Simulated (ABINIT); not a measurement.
## Converging GW for Cs2LiGaF6 (P-3m1) in ABINIT

What does each rung of G0W0 on Cs2LiGaF6 (P-3m1) cost, and what does it buy?

Main program and level: ABINIT 10.8.3; LDA and many-body steps on it, plane waves.

**1. The starting structure**

The structure is trigonal, space group P-3m1 (No. 164). The conventional cell has a = 6.249 Å, b = 6.249 Å, c = 5.086 Å, α = 90.00°, β = 90.00°, γ = 120.00°. Nearest to Cs lie 12 F at 3.14 to 3.33 Å. Nearest to Li lie 6 F at 2.01 Å. Ga has 6 F at 1.93 Å nearest. Nearest to F lie 1 Ga at 1.93 Å and 1 Li at 2.01 Å and 4 Cs at 3.14 to 3.33 Å. Farther neighbours and most contacts between anions are not listed.

The cell and positions come from the Crystallography Open Database and are kept as given unless a step says otherwise. Spin-orbit coupling is left out unless a step names it.

**2. Empty states on the mesh, 3×3×2 mesh, 340 bands**

This step: ABINIT 10.8.3; DFT, LDA, plane waves, norm-conserving pseudopotentials.

The sums over transitions need many empty states on a uniform mesh; this step solves for them.

The input, run.abi:

```
acell 3*1.0 Angstrom
rprim 
  6.248999999972 0.000000000007 0.000000000000
  -3.124499999992 5.411792748221 0.000000000000
  0.000000000000 0.000000000000 5.086000000000
ntypat 4
znucl 55 3 31 9
natom 10
typat 1 1 2 3 4 4 4 4 4 4
xred 
  0.333333333333 0.666666666667 0.269900000000
  0.666666666667 0.333333333333 0.730100000000
  0.000000000000 0.000000000000 0.500000000000
  0.000000000000 0.000000000000 0.000000000000
  0.139000000000 0.278000000000 0.761800000000
  0.722000000000 0.861000000000 0.761800000000
  0.139000000000 0.861000000000 0.761800000000
  0.278000000000 0.139000000000 0.238200000000
  0.861000000000 0.722000000000 0.238200000000
  0.861000000000 0.139000000000 0.238200000000
pp_dirpath "pseudos"
pseudos "Cs.upf, Li.upf, Ga.upf, F.upf"
ecut 45
ngkpt 3 3 2
nshiftk 1
shiftk 0 0 0
kptopt 1
chksymbreak 0
iscf -2
irdden 1
istwfk *1
nband 340
nbdbuf 30
tolwfr 1e-09
nstep 60
prtvol 0
indata_prefix "in"
outdata_prefix "out"
tmpdata_prefix "tmp"
```

Started as:

```bash
> OMP_NUM_THREADS=1 mpirun -n 4 abinit run.abi > log
```

Numbers of over 12 decimals in the logs are rounded to 6 here.

Log:

```text
.Version 10.8.3 of ABINIT. v10.8.2 released Aug 2026.

 Symmetries : space group P-3 m 1 (#164); Bravais hP (primitive hexag.)
[... echo of the input left out ...]
== DATASET  1 ==================================================================
-   mpi_nproc: 4, omp_nthreads: 1 (-1 if OMP is not activated)

--- !DatasetInfo
iteration_state: {dtset: 1, }
dimensions: {natom: 10, nkpt: 6, mband: 340, nsppol: 1, nspinor: 1, nspden: 1, mpw: 16782, }
cutoff_energies: {ecut:  45.0, pawecutdg:  -1.0, }
[...]
2.81895    2.81895    2.83304    2.83306    2.84896    2.84896    2.84905    2.85025
   2.87240    2.87242    2.88174    2.88180    2.88995    2.89399    2.89758    2.89765
   2.90004    2.91622    2.94106    2.94462
 prteigrs : prtvol=0 or 1, do not print more k-points.

== END DATASET(S) ==============================================================
================================================================================

 -outvars: echo values of variables after computation  --------
            nband         340
             nkpt           6
          spgroup         164
 [... the other variables as echoed above ...]

 Calculation completed.
```

The job ended after 17 min (4 MPI ranks of Intel Xeon Platinum 8559C (Emerald Rapids), shared host; peak memory 1 GiB; 67 min of CPU time).

This step gave:

* gap: 5.993 eV
* k of the valence top: 0, 0, 0
* k of the conduction bottom: 0, 0, 0
* least direct gap: 5.993 eV
* k points computed: 6
* lowest point of the top converged band, above the valence top: 72.4171 eV

On this mesh the gap is 5.993 eV.

The density comes from a self-consistent run that is not shown.

**3. Screening, 3×3×2 mesh, 75 bands, screening to 76.2 eV**

The RPA dielectric matrix is built and inverted for each q.

This step: RPA screening on LDA, plane waves, norm-conserving pseudopotentials.

Changes to run.abi since step 2:

```diff
@@ -28,10 +28,11 @@
 chksymbreak 0
-iscf -2
-irdden 1
 istwfk *1
-nband 340
-nbdbuf 30
-tolwfr 1e-09
-nstep 60
-prtvol 0
+occopt 1
+irdwfk 1
+optdriver 3
+nband 75
+ecuteps 2.8
+inclvkb 2
+awtr 1
+symchi 1
 indata_prefix "in"
```

Log:

```text
.Version 10.8.3 of ABINIT. v10.8.2 released Aug 2026.

 Symmetries : space group P-3 m 1 (#164); Bravais hP (primitive hexag.)
[... echo of the input left out ...]
== DATASET  1 ==================================================================
-   mpi_nproc: 4, omp_nthreads: 1 (-1 if OMP is not activated)

--- !DatasetInfo
iteration_state: {dtset: 1, }
dimensions: {natom: 10, nkpt: 6, mband: 75, nsppol: 1, nspinor: 1, nspden: 1, mpw: 16782, }
cutoff_energies: {ecut:  45.0, pawecutdg:  -1.0, }
electrons: {nelect:   8.40000000E+01, charge:   0.00000000E+00, occopt:   1.00000000E+00, tsmear:   1.00000000E-02, }

 SCREENING: Calculation of the susceptibility and dielectric matrices

 Based on a program developped by R.W. Godby, V. Olevano, G. Onida, and L. Reining.
 Incorporated in ABINIT by V. Olevano, G.-M. Rignanese, and M. Torrent.
.Using double precision arithmetic ; gwpc =  8

[... cell and pseudopotentials left out ...]
--------------------------------------------------------------------------------

 ==== K-mesh for the wavefunctions ====
 Number of points in the irreducible wedge :     6
[... list of points left out ...]
 Together with 12 symmetry operations and time-reversal symmetry
 yields    18 points in the full Brillouin Zone.

 ==== Q-mesh for the screening function ====
 Number of points in the irreducible wedge :     6
[... list of points left out ...]
 Together with 12 symmetry operations and time-reversal symmetry
 yields    18 points in the full Brillouin Zone.

 setmesh: FFT mesh size selected  =    40x   40x   40
          total number of points  =        64000

 vcoul_init : cutoff-mode = AUXILIARY_FUNCTION
 q-points for optical limit:   1
     1)      0.000010    0.000020    0.000030

- screening: taking advantage of time-reversal symmetry
- Maximum band index for partially occupied states nbvw = 42
- Remaining bands to be divided among processors   nbcw = 33
- Number of bands treated by each node ~8

 Number of electrons calculated from density =   84.0000; Expected =   84.0000
 average of density, n =  0.072369
 r_s =    1.4886
 omega_plasma =   25.9497 [eV]

 calculating chi0 at frequencies [eV] :
  1    0.000000E+00    0.000000E+00
  2    0.000000E+00    2.594973E+01

--------------------------------------------------------------------------------
  q-point number  1        q = ( 0.000000, 0.000000, 0.000000) [r.l.u.]
--------------------------------------------------------------------------------
[... chi0 elements left out ...]
 For q-point:  0.000010 0.000020 0.000030
  dielectric constant =   2.0681
  dielectric constant without local fields =   2.2912

  Average fulfillment of the sum rule on Im[epsilon] for q-point    1 :     16.43  [%]
[... wings left out ...]
  q-point number  2        q = ( 0.333333, 0.000000, 0.000000) [r.l.u.]
--------------------------------------------------------------------------------
[... chi0 elements left out ...]
  Average fulfillment of the sum rule on Im[epsilon] for q-point    2 :     23.45  [%]

 [... 4 further q-points ...]
```

It took 1.8 min on 4 MPI ranks; peak memory 3.3 GiB.

Numbers from this step:

```
ε∞ with local fields, on this mesh, along the program's q direction : 2.068
the same without local fields                                       : 2.291
plasma frequency                                                    : 25.95 eV
plane waves in the screening matrix                                 : 277
```

Local fields lower ε∞ by 10 %. On a Γ-centred mesh this coarse the value itself is usually too large, while a short band sum pulls it down.

**4. 75 bands, 76.2 eV**

The self-energy is evaluated for the states that the input lists, and the levels follow from it, in one-shot runs by the linearised quasiparticle equation.

This step: G0W0 on LDA, plane waves, norm-conserving pseudopotentials.

Changes to run.abi since step 3:

```diff
@@ -31,8 +31,15 @@
 irdwfk 1
-optdriver 3
+optdriver 4
 nband 75
+gwcalctyp 0
+ecutsigx 45
+symsigma 1
+nkptgw 1
+kptgw 
+  0.0000000000 0.0000000000 0.0000000000
+bdgw 
+  40 44
 ecuteps 2.8
-inclvkb 2
-awtr 1
-symchi 1
+irdscr 1
+ppmodel 1
 indata_prefix "in"
```

Log:

```text
.Version 10.8.3 of ABINIT. v10.8.2 released Aug 2026.

 Symmetries : space group P-3 m 1 (#164); Bravais hP (primitive hexag.)
[... echo of the input left out ...]
== DATASET  1 ==================================================================
-   mpi_nproc: 4, omp_nthreads: 1 (-1 if OMP is not activated)

--- !DatasetInfo
iteration_state: {dtset: 1, }
dimensions: {natom: 10, nkpt: 6, mband: 75, nsppol: 1, nspinor: 1, nspden: 1, mpw: 16782, }
cutoff_energies: {ecut:  45.0, pawecutdg:  -1.0, }
electrons: {nelect:   8.40000000E+01, charge:   0.00000000E+00, occopt:   1.00000000E+00, tsmear:   1.00000000E-02, }

 SIGMA: Calculation of the GW corrections

 Based on a program developped by R.W. Godby, V. Olevano, G. Onida, and L. Reining.
 Incorporated in ABINIT by V. Olevano, G.-M. Rignanese, and M. Torrent.
.Using double precision arithmetic ; gwpc =  8

[... cell and pseudopotentials left out ...]
--------------------------------------------------------------------------------

 ==== K-mesh for the wavefunctions ====
 Number of points in the irreducible wedge :     6
[... list of points left out ...]
 Together with 12 symmetry operations and time-reversal symmetry
 yields    18 points in the full Brillouin Zone.

 ==== Q-mesh for screening function ====
 Number of points in the irreducible wedge :     6
[... list of points left out ...]
 Together with 12 symmetry operations and time-reversal symmetry
 yields    18 points in the full Brillouin Zone.

 vcoul_init : cutoff-mode = AUXILIARY_FUNCTION
 q-points for optical limit:   1
     1)      0.000010    0.000020    0.000030
 setmesh: FFT mesh size selected  =    64x   64x   60
          total number of points  =       245760

 Number of electrons calculated from density =   84.0000; Expected =   84.0000
 average of density, n =  0.072369
 r_s =    1.4886
 omega_plasma =   25.9497 [eV]

 === KS Band Gaps ===
  >>>> For spin  1
   Minimum direct gap =   5.9934 [eV], located at k-point      :   0.0000  0.0000  0.0000
   Fundamental gap    =   5.9934 [eV], Top of valence bands at :   0.0000  0.0000  0.0000
                                       Bottom of conduction at :   0.0000  0.0000  0.0000
 SIGMA fundamental parameters:
 PLASMON POLE MODEL  1
 number of plane-waves for SigmaX                16679
 number of plane-waves for SigmaC and W            277
 number of plane-waves for wavefunctions         16679
 number of bands                                    75
 number of independent spin polarizations            1
 number of spinorial components                      1
 number of k-points in IBZ                           6
 number of q-points in IBZ                           6
 number of symmetry operations                      12
 number of k-points in BZ                           18
 number of q-points in BZ                           18
 number of frequencies for dSigma/dE                 9
 frequency step for dSigma/dE [eV]                0.25
 number of omega for Sigma on real axis              0
 max omega for Sigma on real axis  [eV]           0.00
 zcut for avoiding poles [eV]                     0.10

 EPSILON^-1 parameters (SCR file):
 dimension of the eps^-1 matrix on file            277
 dimension of the eps^-1 matrix used               277
 number of plane-waves for wavefunctions         16679
 number of bands                                    75
 number of q-points in IBZ                           6
 number of frequencies                               2
 number of real frequencies                          1
 number of imag frequencies                          1

 matrix elements of self-energy operator (all in [eV])

 Perturbative Calculation

--- !SelfEnergy_ee
iteration_state: {dtset: 1, }
kpoint     : [   0.000,    0.000,    0.000, ]
spin       : 1
KS_gap     :    5.993
QP_gap     :   10.888
Delta_QP_KS:    4.894
data: !SigmaeeData |
     Band     E0 <VxcDFT>   SigX SigC(E0)      Z dSigC/dE  Sig(E)    E-E0       E
       40  -0.751 -22.267 -30.024   5.090   0.791  -0.265 -24.376  -2.109  -2.859
       41  -0.751 -22.267 -30.024   5.090   0.791  -0.265 -24.376  -2.109  -2.859
       42  -0.612 -22.365 -30.250   5.206   0.788  -0.269 -24.476  -2.110  -2.723
       43   5.381 -12.794  -7.850  -1.793   0.884  -0.132 -10.010   2.784   8.165
       44   7.752  -8.880  -4.161  -1.952   0.894  -0.118  -6.406   2.473  10.225

== END DATASET(S) ==============================================================
================================================================================

 -outvars: echo values of variables after computation  --------
           etotal      0.0000000000E+00
            nband          75
             nkpt           6
          spgroup         164
 [... the other variables as echoed above ...]

 Calculation completed.
```

Wall time 11 s (4 MPI ranks); peak memory 1.9 GiB; 43 s of CPU time.

Numbers from this step:

```yaml
g0w0_gap_on_the_points_computed: 10.89 eV
starting_gap_on_the_mesh: 5.993 eV
k_of_the_valence_top: 0, 0, 0
k_of_the_conduction_bottom: 0, 0, 0
z_at_the_valence_top: 0.788
z_at_the_conduction_bottom: 0.884
least_direct_g0w0_gap_on_the_computed_points: 10.89 eV
```

The gap on the mesh goes from 5.99 eV to 10.89 eV, a correction of +4.89 eV.

**5. Screening, 3×3×2 mesh, 151 bands, screening to 141.5 eV**

This step: RPA screening on LDA, plane waves, norm-conserving pseudopotentials.

Changes to run.abi since step 4:

```diff
@@ -31,15 +31,8 @@
 irdwfk 1
-optdriver 4
-nband 75
-gwcalctyp 0
-ecutsigx 45
-symsigma 1
-nkptgw 1
-kptgw 
-  0.0000000000 0.0000000000 0.0000000000
-bdgw 
-  40 44
-ecuteps 2.8
-irdscr 1
-ppmodel 1
+optdriver 3
+nband 151
+ecuteps 5.2
+inclvkb 2
+awtr 1
+symchi 1
 indata_prefix "in"
```

Log:

```text
.Version 10.8.3 of ABINIT. v10.8.2 released Aug 2026.

 Symmetries : space group P-3 m 1 (#164); Bravais hP (primitive hexag.)
[... echo of the input left out ...]
== DATASET  1 ==================================================================
-   mpi_nproc: 4, omp_nthreads: 1 (-1 if OMP is not activated)

--- !DatasetInfo
iteration_state: {dtset: 1, }
dimensions: {natom: 10, nkpt: 6, mband: 151, nsppol: 1, nspinor: 1, nspden: 1, mpw: 16782, }
cutoff_energies: {ecut:  45.0, pawecutdg:  -1.0, }
electrons: {nelect:   8.40000000E+01, charge:   0.00000000E+00, occopt:   1.00000000E+00, tsmear:   1.00000000E-02, }

 SCREENING: Calculation of the susceptibility and dielectric matrices

 Based on a program developped by R.W. Godby, V. Olevano, G. Onida, and L. Reining.
 Incorporated in ABINIT by V. Olevano, G.-M. Rignanese, and M. Torrent.
.Using double precision arithmetic ; gwpc =  8

[... cell and pseudopotentials left out ...]
--------------------------------------------------------------------------------

 ==== K-mesh for the wavefunctions ====
 Number of points in the irreducible wedge :     6
[... list of points left out ...]
 Together with 12 symmetry operations and time-reversal symmetry
 yields    18 points in the full Brillouin Zone.

 ==== Q-mesh for the screening function ====
 Number of points in the irreducible wedge :     6
[... list of points left out ...]
 Together with 12 symmetry operations and time-reversal symmetry
 yields    18 points in the full Brillouin Zone.

 setmesh: FFT mesh size selected  =    45x   45x   40
          total number of points  =        81000

 vcoul_init : cutoff-mode = AUXILIARY_FUNCTION
 q-points for optical limit:   1
     1)      0.000010    0.000020    0.000030

- screening: taking advantage of time-reversal symmetry
- Maximum band index for partially occupied states nbvw = 42
- Remaining bands to be divided among processors   nbcw = 109
- Number of bands treated by each node ~27

 Number of electrons calculated from density =   84.0000; Expected =   84.0000
 average of density, n =  0.072369
 r_s =    1.4886
 omega_plasma =   25.9497 [eV]

 calculating chi0 at frequencies [eV] :
  1    0.000000E+00    0.000000E+00
  2    0.000000E+00    2.594973E+01

--------------------------------------------------------------------------------
  q-point number  1        q = ( 0.000000, 0.000000, 0.000000) [r.l.u.]
--------------------------------------------------------------------------------
[... chi0 elements left out ...]
 For q-point:  0.000010 0.000020 0.000030
  dielectric constant =   2.1900
  dielectric constant without local fields =   2.4625

  Average fulfillment of the sum rule on Im[epsilon] for q-point    1 :     35.05  [%]
[... wings left out ...]
  q-point number  2        q = ( 0.333333, 0.000000, 0.000000) [r.l.u.]
--------------------------------------------------------------------------------
[... chi0 elements left out ...]
  Average fulfillment of the sum rule on Im[epsilon] for q-point    2 :     41.78  [%]

 [... 4 further q-points ...]
```

Run time: 6.5 min. Hardware: 4 MPI ranks; peak memory 4.2 GiB; 26 min of CPU time.

This step gave:

| Quantity | Value |
| --- | --- |
| ε∞ with local fields, on this mesh, along the program's q direction | 2.19 |
| the same without local fields | 2.462 |
| plasma frequency | 25.95 eV |
| plane waves in the screening matrix | 645 |

[end of part 1 of 2]

[Paths, hosts, dates, memory and timing lines, banners, echoed tables and standing remarks are left out of the program output.]

[Logs are printed without paths, hosts, clocks, repeated set-up lines and the standing remarks that a program may print on its own settings, such as how far it seeks lower states.]

[Runs of the session that timed out or met a known fault of the program may be left out.]

[Hosts, paths, dates, database ids (printed as entryN), source tags and the programs' standing remarks are cut or masked in the printed files.]

[G0W0 gaps are taken among the corrected bands and points alone; a level outside them can change the order at an edge.]

[Where the unnamed code stands beside ABINIT at settings called matched, ABINIT's density can come from a denser mesh and the files from another edition; pairs whose starting gaps differed by over 0.03 eV were left out, so agreement reads better than it is.]
